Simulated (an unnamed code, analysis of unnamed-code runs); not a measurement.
**A hop of F in KAsF6 (R-3), charge +1**

Aim: the barrier of one jump in KAsF6 (R-3) at charge +1: V_F hop (2.9 Å). The model is a cell of 64 host atoms with 1 F taken out; F is the atom that moves.

Calculated with the unnamed code; plane-wave PAW DFT, PBEsol; nudged elastic band between two relaxed defect structures at fixed charge in a uniform background.

This is a report of a sequence of runs, with most program output left out.

In doubt: the saddle or end points were not verified (step 4), which bears on barriers.

## 1. The structure

The cell holds 63 atoms: 8 K, 8 As and 47 F. Cell: a = 9.871 Å, b = 9.871 Å, c = 9.871 Å, α = 98.2°, β = 98.2°, γ = 98.2°. It derives from KAsF6 (space group R-3). Nearest the centre at fractional (0.423, 0.237, 0.589): F15 at 1.47 Å, K9 at 2.50 Å, F7 at 2.52 Å, F35 at 2.61 Å, As41 at 2.63 Å, F42 at 2.81 Å, F44 at 2.87 Å, As57 at 2.89 Å. The cell carries charge +1.

The cell's shortest repeat is 9.9 Å.

## 2. Relaxation of the start point, charge +1

The ends come first: from an unrelaxed start the top is counted from too high an energy, and the barrier comes out too low. Small random displacements break the symmetry of the ideal sites, so that the defect can distort if it gains by it. The charge of +1 is set by the electron count, and a uniform background keeps the cell neutral.

qp1.start/input.yaml

```yaml
crystal:
  lattice:
    - [7.45954539, 4.30677054, 4.82164615]
    - [-7.45954539, 4.30677054, 4.82164615]
    - [0.0, -8.61354107, 4.82164615]
  atoms:
    - { symbol: K, position: [0.25, 0.25, 0.25] }
    - { symbol: As, position: [0.0, 0.0, 0.0] }
    - { symbol: F, position: [0.13879433, 0.4622066, 0.11197559] }
    - { symbol: F, position: [0.11197559, 0.13879433, 0.4622066] }
    - { symbol: F, position: [0.0377934, 0.38802441, 0.36120567] }
    - { symbol: F, position: [0.38802441, 0.36120567, 0.0377934] }
    - { symbol: F, position: [0.36120567, 0.0377934, 0.38802441] }
    - { symbol: F, position: [0.4622066, 0.11197559, 0.13879433] }
[... 51 atom lines left out ...]
    - { symbol: F, position: [0.5377934, 0.88802441, 0.86120567] }
    - { symbol: F, position: [0.88802441, 0.86120567, 0.5377934] }
    - { symbol: F, position: [0.86120567, 0.5377934, 0.88802441] }
    - { symbol: F, position: [0.9622066, 0.61197559, 0.63879433] }
total_charge: 1
basis:
  ecutwfc: 420
  xc_grid: 2
hamiltonian:
  xc: pbesol
kpoints:
  mp_grid: { grid: [1, 1, 1], shift: [0.25, 0.25, 0.25] }
scf:
  occupations: { method: fixed }
  max_iter: 150
output:
  forces: true
relax:
  f_tol: 0.02
  max_steps: 70
  random_displacement: { amplitude: 0.03, seed: 4017 }
```

On the command line:

```sh
dft run input.yaml --threads 32 --pin off --max-ram 84787MiB --backend cuda --events-out ev --progress --plain --runs-dir out --max-vram 78GiB
```

Wall time 5.8 s (1 × NVIDIA GB200 with 32 threads of Arm Neoverse V2, shared host); peak memory 1.4 GiB.

Step by step:

| step | energy less that of the first step (eV) | largest force component (eV/Å) |
| --- | --- | --- |
| 1 | 0.0000 | 4.6906 |
| 3 | -1.7958 | 0.8509 |
| 5 | -1.8265 | 0.0686 |
| 7 | -1.8332 | 0.0231 |
| 8 | -1.8336 | 0.0083 |

The atoms that moved most (Å, from the sites as typed, ahead of the random displacement, the mean shift of all atoms taken out):

| atom | dx | dy | dz | length |
| --- | --- | --- | --- | --- |
| F22 | 0.082 | -0.323 | -0.046 | 0.337 |
| F51 | -0.080 | 0.284 | -0.096 | 0.310 |
| As57 | -0.022 | 0.238 | 0.135 | 0.274 |
| F36 | -0.041 | -0.229 | -0.088 | 0.249 |
| K48 | -0.002 | 0.225 | 0.043 | 0.229 |
| K9 | -0.007 | -0.218 | -0.035 | 0.221 |
| K56 | 0.032 | -0.063 | 0.204 | 0.216 |
| K16 | -0.163 | 0.095 | -0.010 | 0.189 |

Neighbours of F15 at the end:

| atom | distance (Å) |
| --- | --- |
| As41 | 1.757 |
| F35 | 2.452 |
| F58 | 2.476 |
| F7 | 2.480 |
| F29 | 2.520 |
| K9 | 2.987 |
| F14 | 3.013 |
| K40 | 3.018 |

This step gave:

* free energy: -88278.8917 eV
* r.m.s. move of the farther half of the atoms: 0.09547 Å
* largest move from the ideal geometry of this structure, a common shift of the far atoms taken out: 0.3293 Å

The relaxation gained 1.834 eV and ended with a largest force component of 0.0083 eV/Å.

## 3. Relaxation of the end point, charge +1

The end point is relaxed in the same cell and settings, so that the two energies compare. Atoms more than 3.2 Å from the middle of the hop start where the first relaxation left them, the nearer ones on or close to their ideal places, with small random displacements.

qp1.end/input.yaml

```yaml
crystal:
  lattice:
    - [7.45954539, 4.30677054, 4.82164615]
    - [-7.45954539, 4.30677054, 4.82164615]
    - [0.0, -8.61354107, 4.82164615]
  atoms:
    - { symbol: K, position: [0.23868554, 0.2425053, 0.23441778] }
    - { symbol: As, position: [0.00088632, 0.00057193, -0.00019731] }
[... 1 atom line left out ...]
    - { symbol: F, position: [0.11197559, 0.13879433, 0.4622066] }
[... 2 atom lines left out ...]
    - { symbol: F, position: [0.36120567, 0.0377934, 0.38802441] }
[... 1 atom line left out ...]
    - { symbol: K, position: [0.25, 0.25, 0.75] }
[... 5 atom lines left out ...]
    - { symbol: F, position: [0.384051, 0.361553, 0.53911] }
[... 13 atom lines left out ...]
    - { symbol: F, position: [0.38630922, 0.86617914, 0.53293972] }
[... 5 atom lines left out ...]
    - { symbol: F, position: [0.61197559, 0.13879433, 0.4622066] }
    - { symbol: F, position: [0.5377934, 0.38802441, 0.36120567] }
[... 3 atom lines left out ...]
    - { symbol: K, position: [0.75731231, 0.23850559, 0.75541111] }
    - { symbol: As, position: [0.5, 0.0, 0.5] }
    - { symbol: F, position: [0.63879433, 0.4622066, 0.61197559] }
[... 1 atom line left out ...]
    - { symbol: F, position: [0.5377934, 0.38802441, 0.86120567] }
[... 12 atom lines left out ...]
    - { symbol: As, position: [0.5, 0.5, 0.5] }
[... 5 atom lines left out ...]
    - { symbol: F, position: [0.96843159, 0.60760403, 0.64175813] }
total_charge: 1
basis:
  ecutwfc: 420
  xc_grid: 2
hamiltonian:
  xc: pbesol
kpoints:
  mp_grid: { grid: [1, 1, 1], shift: [0.25, 0.25, 0.25] }
scf:
  occupations: { method: fixed }
  max_iter: 150
output:
  forces: true
relax:
  f_tol: 0.02
  max_steps: 70
  random_displacement: { amplitude: 0.01, seed: 4017 }
```

It took 3.4 s on 1 × NVIDIA GB200 with 32 threads; peak memory 1.4 GiB.

Relaxation path:

| step | energy less that of the first step (eV) | largest force component (eV/Å) |
| --- | --- | --- |
| 1 | 0.0000 | 4.7619 |
| 3 | -2.3369 | 0.7668 |
| 5 | -2.4116 | 0.0613 |
| 6 | -2.4147 | 0.0120 |

The atoms that moved most (Å, from the sites as typed, ahead of the random displacement):

| atom | dx | dy | dz | length |
| --- | --- | --- | --- | --- |
| F51 | 0.013 | -0.353 | 0.101 | 0.368 |
| F52 | 0.247 | 0.180 | 0.082 | 0.316 |
| As41 | 0.208 | 0.147 | -0.137 | 0.289 |
| F35 | -0.196 | -0.207 | 0.047 | 0.289 |
| K16 | 0.114 | -0.155 | -0.195 | 0.274 |
| K48 | 0.205 | -0.124 | -0.084 | 0.254 |
| F22 | -0.045 | 0.222 | 0.013 | 0.227 |
| K56 | 0.098 | -0.044 | -0.184 | 0.213 |

Neighbours of F15 at the end:

| atom | distance (Å) |
| --- | --- |
| As57 | 1.759 |
| F36 | 2.460 |
| F22 | 2.477 |
| F42 | 2.493 |
| F31 | 2.504 |
| K9 | 2.983 |
| F11 | 2.988 |
| K1 | 3.054 |
| F35 | 3.074 |

This step gave:

| Property | Result |
| --- | --- |
| free energy | -88278.8906 eV |
| r.m.s. move of the farther half of the atoms | 0.09106 Å |
| largest move from the ideal geometry of this structure, a common shift of the far atoms taken out | 0.3098 Å |

The relaxation gained 2.415 eV and ended with a largest force component of 0.012 eV/Å. The end lies 0.001 eV above the start.

## 4. Nudged elastic band, charge +1

5 movable images are laid between the ends on a pair-potential path, which keeps atoms from colliding in the first guess. Each image feels the true force across the path and a spring force along it. The highest image is set to climb to the top of the path.

This step: plane-wave PAW DFT, PBEsol; nudged elastic band between two relaxed defect structures at fixed charge in a uniform background.

qp1.neb/input.yaml

```yaml
crystal:
  lattice:
    - [7.45954539, 4.30677054, 4.82164615]
    - [-7.45954539, 4.30677054, 4.82164615]
    - [0.0, -8.61354107, 4.82164615]
  atoms:
    - { symbol: K, position: [0.23865796, 0.24286442, 0.23554254] }
    - { symbol: As, position: [0.00085873, 0.00093105, 0.00092745] }
    - { symbol: F, position: [0.13830053, 0.46443221, 0.11232724] }
    - { symbol: F, position: [0.11236889, 0.13913774, 0.46785995] }
    - { symbol: F, position: [0.03500644, 0.38419469, 0.35949073] }
    - { symbol: F, position: [0.38280525, 0.35667323, 0.03266293] }
    - { symbol: F, position: [0.36111532, 0.04431026, 0.38347408] }
    - { symbol: F, position: [0.46442077, 0.1116301, 0.13631676] }
    - { symbol: K, position: [0.23822232, 0.2395587, 0.7643621] }
    - { symbol: As, position: [-7.23e-05, -0.00156808, 0.50188328] }
    - { symbol: F, position: [0.14618469, 0.45890677, 0.60722015] }
    - { symbol: F, position: [0.10723884, 0.14384982, 0.96368114] }
    - { symbol: F, position: [0.03792188, 0.39213773, 0.86114855] }
    - { symbol: F, position: [0.35878017, 0.03406314, 0.88691833] }
    - { symbol: F, position: [0.45919613, 0.12054561, 0.63279581] }
    - { symbol: K, position: [0.24163225, 0.76382944, 0.24185435] }
    - { symbol: As, position: [-0.00200958, 0.50067556, 0.00116703] }
    - { symbol: F, position: [0.1436162, 0.96551984, 0.10877785] }
    - { symbol: F, position: [0.10937812, 0.63498345, 0.45878892] }
    - { symbol: F, position: [0.03794578, 0.89001209, 0.36022278] }
    - { symbol: F, position: [0.39167361, 0.86002605, 0.03855559] }
    - { symbol: F, position: [0.35049805, 0.51656319, 0.40980318] }
    - { symbol: F, position: [0.45409463, 0.60409749, 0.14424636] }
    - { symbol: K, position: [0.23962778, 0.75486428, 0.7564702] }
    - { symbol: As, position: [0.00176489, 0.49596559, 0.50126099] }
    - { symbol: F, position: [0.13835146, 0.95790986, 0.61196819] }
    - { symbol: F, position: [0.1069634, 0.64281028, 0.96499641] }
    - { symbol: F, position: [0.03858411, 0.89344742, 0.85921758] }
    - { symbol: F, position: [0.38628164, 0.86653826, 0.53406448] }
    - { symbol: F, position: [0.36059912, 0.54079233, 0.88997082] }
    - { symbol: F, position: [0.4739183, 0.61066666, 0.63596195] }
    - { symbol: K, position: [0.75987696, 0.24140302, 0.2433634] }
    - { symbol: As, position: [0.50062859, -0.00103606, -0.00271673] }
    - { symbol: F, position: [0.63194425, 0.45715135, 0.11569691] }
    - { symbol: F, position: [0.61258307, 0.14349387, 0.45967865] }
    - { symbol: F, position: [0.51964875, 0.37577517, 0.37278885] }
    - { symbol: F, position: [0.88870114, 0.35871004, 0.03708476] }
    - { symbol: F, position: [0.86156511, 0.03878879, 0.39148244] }
    - { symbol: F, position: [0.9629268, 0.10798061, 0.14280453] }
    - { symbol: K, position: [0.75728472, 0.23886471, 0.75653587] }
    - { symbol: As, position: [0.49877474, 0.00562699, 0.49673535] }
    - { symbol: F, position: [0.64164925, 0.46698651, 0.60049522] }
    - { symbol: F, position: [0.60950369, 0.13775281, 0.95587049] }
    - { symbol: F, position: [0.53784718, 0.39323832, 0.86100672] }
    - { symbol: F, position: [0.89388242, 0.35737236, 0.54407466] }
    - { symbol: F, position: [0.85794891, 0.03613335, 0.89314233] }
    - { symbol: F, position: [0.96181493, 0.10672064, 0.6434752] }
    - { symbol: K, position: [0.76107029, 0.76181158, 0.23549565] }
    - { symbol: As, position: [0.49639419, 0.49888422, 0.0025021] }
    - { symbol: F, position: [0.64268099, 0.9636259, 0.10730947] }
    - { symbol: F, position: [0.61054013, 0.64843263, 0.4335627] }
    - { symbol: F, position: [0.53719175, 0.89265714, 0.35918062] }
    - { symbol: F, position: [0.89445664, 0.85780579, 0.03823184] }
    - { symbol: F, position: [0.85720455, 0.53216015, 0.39514435] }
    - { symbol: F, position: [0.95798118, 0.60929889, 0.14115385] }
    - { symbol: K, position: [0.76341259, 0.75953539, 0.76893023] }
    - { symbol: As, position: [0.51659061, 0.51996494, 0.49088904] }
    - { symbol: F, position: [0.63546764, 0.96710871, 0.61108692] }
    - { symbol: F, position: [0.61003189, 0.64107516, 0.97273156] }
    - { symbol: F, position: [0.5370627, 0.88598038, 0.85825157] }
    - { symbol: F, position: [0.88753148, 0.85780936, 0.53622218] }
    - { symbol: F, position: [0.85754732, 0.53729726, 0.89007692] }
    - { symbol: F, position: [0.968404, 0.60796315, 0.64288289] }
total_charge: 1
basis:
  ecutwfc: 420
  xc_grid: 2
hamiltonian:
  xc: pbesol
kpoints:
  mp_grid: { grid: [1, 1, 1], shift: [0.25, 0.25, 0.25] }
scf:
  occupations: { method: fixed }
  max_iter: 150
output:
  forces: true
neb:
  images: 5
  f_tol: 0.04
  climbing: true
  initial_path: idpp
  max_iterations: 45
  order_check: true
  final_atoms:
    - { symbol: K, position: [0.24381938, 0.26096695, 0.24642677] }
    - { symbol: As, position: [0.00192586, 0.00071061, 0.00199662] }
[... 1 atom line left out ...]
    - { symbol: F, position: [0.11154761, 0.13938835, 0.46139625] }
[... 2 atom lines left out ...]
    - { symbol: F, position: [0.36576577, 0.03009184, 0.39425899] }
[... 1 atom line left out ...]
    - { symbol: K, position: [0.23639483, 0.26314992, 0.76118974] }
[... 5 atom lines left out ...]
    - { symbol: F, position: [0.39467553, 0.35362184, 0.54472137] }
[... 13 atom lines left out ...]
    - { symbol: F, position: [0.40073903, 0.85775033, 0.53242582] }
[... 5 atom lines left out ...]
    - { symbol: F, position: [0.59457321, 0.14918342, 0.48402302] }
    - { symbol: F, position: [0.54179695, 0.39003841, 0.36753564] }
[... 3 atom lines left out ...]
    - { symbol: K, position: [0.76466188, 0.26162382, 0.75787574] }
    - { symbol: As, position: [0.51069783, -0.01570307, 0.48171283] }
    - { symbol: F, position: [0.64223977, 0.46537758, 0.61782365] }
[... 1 atom line left out ...]
    - { symbol: F, position: [0.5322268, 0.39009865, 0.8631934] }
[... 12 atom lines left out ...]
    - { symbol: As, position: [0.49977238, 0.49806167, 0.50650701] }
[... 5 atom lines left out ...]
    - { symbol: F, position: [0.96355806, 0.61166959, 0.64239243] }
```

Wall time 56 s (1 × NVIDIA GB200 with 32 threads); peak memory 2.1 GiB; 4.2 min of CPU time.

The path, image by image:

| image | path (Å) | energy (eV) | F15: x, y, z (Å) |
| --- | --- | --- | --- |
| 0 | 0.000 | 0.0000 | 2.526, -2.954, 5.846 |
| 1 | 1.671 | -0.0280 | 2.177, -2.601, 5.919 |
| 2 | 3.342 | 0.1020 | 1.798, -1.972, 6.087 |
| 3 | 5.411 | -0.0860 | 1.555, -1.611, 6.083 |
| 4 | 7.481 | 0.0660 | 1.259, -1.606, 5.856 |
| 5 | 9.541 | -0.0240 | 0.560, -1.560, 6.110 |
| 6 | 11.600 | 0.0010 | 0.306, -1.469, 6.234 |

Read from the output:

```
free energy      : -88278.7900 eV
barrier forward  : 0.1017 eV
barrier backward : 0.1006 eV
end less start   : 0.001095 eV
hop length       : 2.699 Å
```

Track of the atom that was set to move:

| image | x (Å) | y (Å) | z (Å) | nearest neighbour | distance (Å) |
| --- | --- | --- | --- | --- | --- |
| 0 | 2.526 | -2.954 | 5.846 | As | 1.757 |
| 1 | 2.177 | -2.601 | 5.919 | As | 1.764 |
| 2 | 1.798 | -1.972 | 6.087 | As | 1.805 |
| 3 | 1.555 | -1.611 | 6.083 | As | 1.983 |
| 4 | 1.259 | -1.606 | 5.856 | As | 1.879 |
| 5 | 0.56 | -1.56 | 6.11 | As | 1.767 |
| 6 | 0.306 | -1.469 | 6.234 | As | 1.759 |

The band met its tolerance of 0.04 eV/Å after 28 iterations, with image 2 on top (the start counts as 0). F15, which moves farthest between the ends, has 1 As at 1.76 Å nearest at the start and 1 As at 1.80 Å at the top. Image 1 lies 0.028 eV under the start, so a lower structure than the start lies on the path, and the climb from it is at least 0.13 eV. An image after the top lies under the end, so a lower structure than the end lies on the path. In at least one step between neighbouring images a covalent bond changes partner or an atom goes far. The images sample such a step coarsely, so the top may lie higher.

## 5. Single point at the start point, PBEsol, denser k-mesh

Three single points on a mesh of more k-points (start, top, end) test the sampling. The start is shown; top and end are run alike.

This step: plane-wave PAW DFT, PBEsol; single point of a defect supercell on a structure of the PBEsol path.

qp1.start.mesh/input.yaml

```yaml
crystal:
  lattice:
    - [7.45954539, 4.30677054, 4.82164615]
    - [-7.45954539, 4.30677054, 4.82164615]
    - [0.0, -8.61354107, 4.82164615]
  atoms:
    - { symbol: K, position: [0.23865796, 0.24286442, 0.23554254] }
    - { symbol: As, position: [0.00085873, 0.00093105, 0.00092745] }
[... 1 atom line left out ...]
    - { symbol: F, position: [0.11236889, 0.13913774, 0.46785995] }
[... 2 atom lines left out ...]
    - { symbol: F, position: [0.36111532, 0.04431026, 0.38347408] }
[... 1 atom line left out ...]
    - { symbol: K, position: [0.23822232, 0.2395587, 0.7643621] }
[... 5 atom lines left out ...]
    - { symbol: F, position: [0.45919613, 0.12054561, 0.63279581] }
[... 13 atom lines left out ...]
    - { symbol: F, position: [0.38628164, 0.86653826, 0.53406448] }
[... 5 atom lines left out ...]
    - { symbol: F, position: [0.61258307, 0.14349387, 0.45967865] }
    - { symbol: F, position: [0.51964875, 0.37577517, 0.37278885] }
[... 3 atom lines left out ...]
    - { symbol: K, position: [0.75728472, 0.23886471, 0.75653587] }
    - { symbol: As, position: [0.49877474, 0.00562699, 0.49673535] }
    - { symbol: F, position: [0.64164925, 0.46698651, 0.60049522] }
[... 1 atom line left out ...]
    - { symbol: F, position: [0.53784718, 0.39323832, 0.86100672] }
[... 12 atom lines left out ...]
    - { symbol: As, position: [0.51659061, 0.51996494, 0.49088904] }
[... 5 atom lines left out ...]
    - { symbol: F, position: [0.968404, 0.60796315, 0.64288289] }
total_charge: 1
basis:
  ecutwfc: 420
  xc_grid: 2
hamiltonian:
  xc: pbesol
kpoints:
  mp_grid: { grid: [2, 2, 2], shift: [0.5, 0.5, 0.5] }
scf:
  occupations: { method: fixed }
  max_iter: 150
output:
  forces: true
  eigenvalues: true
checkpoint:
  write: "../qp1.start.mesh.run"
  compress: false
  write_wavefunctions: false
  write_every: 100000
```

It took 1.7 s on 1 × NVIDIA GB200 with 32 threads; peak memory 1.3 GiB; 5.3 s of CPU time.

Numbers from this step:

| Quantity | Value |
| --- | --- |
| free energy | -88278.8950 eV |

## 6. Barrier from single points, PBEsol, denser k-mesh

Analysis of the runs above: barrier from PBEsol single points on the PBEsol path.

It gives:

* barrier forward: 0.1018 eV
* barrier backward: 0.1008 eV
* end less start: 0.001095 eV

This gives 0.102 eV against the band's 0.102 eV (backward 0.101 against 0.101 eV). This mesh holds only the band's own point and its sign variants, so it tests the average over those and no finer sampling.

## 7. Single point at the start point, LDA

Three single points with LDA show how much the barrier depends on that choice; lattice and path are kept. The start is shown; top and end are run alike.

This step: plane-wave PAW DFT, LDA; single point of a defect supercell on a structure of the PBEsol path.

qp1.start.lda/input.yaml, as its differences from qp1.start.mesh/input.yaml of step 5:

```diff
@@ -36,5 +36,5 @@
 hamiltonian:
-  xc: pbesol
+  xc: lda
 kpoints:
-  mp_grid: { grid: [2, 2, 2], shift: [0.5, 0.5, 0.5] }
+  mp_grid: { grid: [1, 1, 1], shift: [0.25, 0.25, 0.25] }
 scf:
@@ -46,3 +46,3 @@
 checkpoint:
-  write: "../qp1.start.mesh.run"
+  write: "../qp1.start.lda.run"
   compress: false
```

The job ended after 1.5 s (1 × NVIDIA GB200 with 32 threads; peak memory 1.3 GiB).

This step gave:

```
free energy : -87489.6593 eV
```

## 8. Barrier from single points, LDA

Analysis of the runs above: barrier from LDA single points on the PBEsol path.

It gives:

```yaml
barrier_forward: -0.09510 eV
barrier_backward: -0.09698 eV
end_less_start: 0.001886 eV
```

This gives -0.095 eV against the band's 0.102 eV.

## 9. Summary of results

```json
{
  "barrier forward": "0.10 eV (in doubt, see below)",
  "barrier backward": "0.10 eV",
  "end less start": "0.00 eV",
  "hop length": "2.70 Å",
  "band iterations, as the log counts them": "28",
  "barrier from single points, PBEsol, denser k-mesh": "0.10 eV (in doubt, see below)",
  "barrier from single points, LDA": "-0.10 eV (in doubt, see below)"
}
```

What this shows: The top of the band lies 0.10 eV above the start and 0.10 eV above the end. Image 1 lies 0.028 eV under the start, so a lower structure than the start lies on the path, and the climb from it is at least 0.13 eV. An image after the top lies under the end, so a lower structure than the end lies on the path. In at least one step between neighbouring images a covalent bond changes partner or an atom goes far. The images sample such a step coarsely, so the top may lie higher. Across functionals on this path (PBEsol 0.102 and LDA -0.095 eV) the forward values spread by 0.197 eV. No image-charge correction is applied; it largely cancels along a path if the charge stays localised alike. Limits: one k-point off the zone centre stands for the whole zone.

[Logs are printed without paths, hosts, clocks, repeated set-up lines and the standing remarks that a program may print on its own settings, such as how far it seeks lower states.]

[Hosts, paths, dates, database ids (printed as entryN), source tags and the programs' standing remarks are cut or masked in the printed files.]
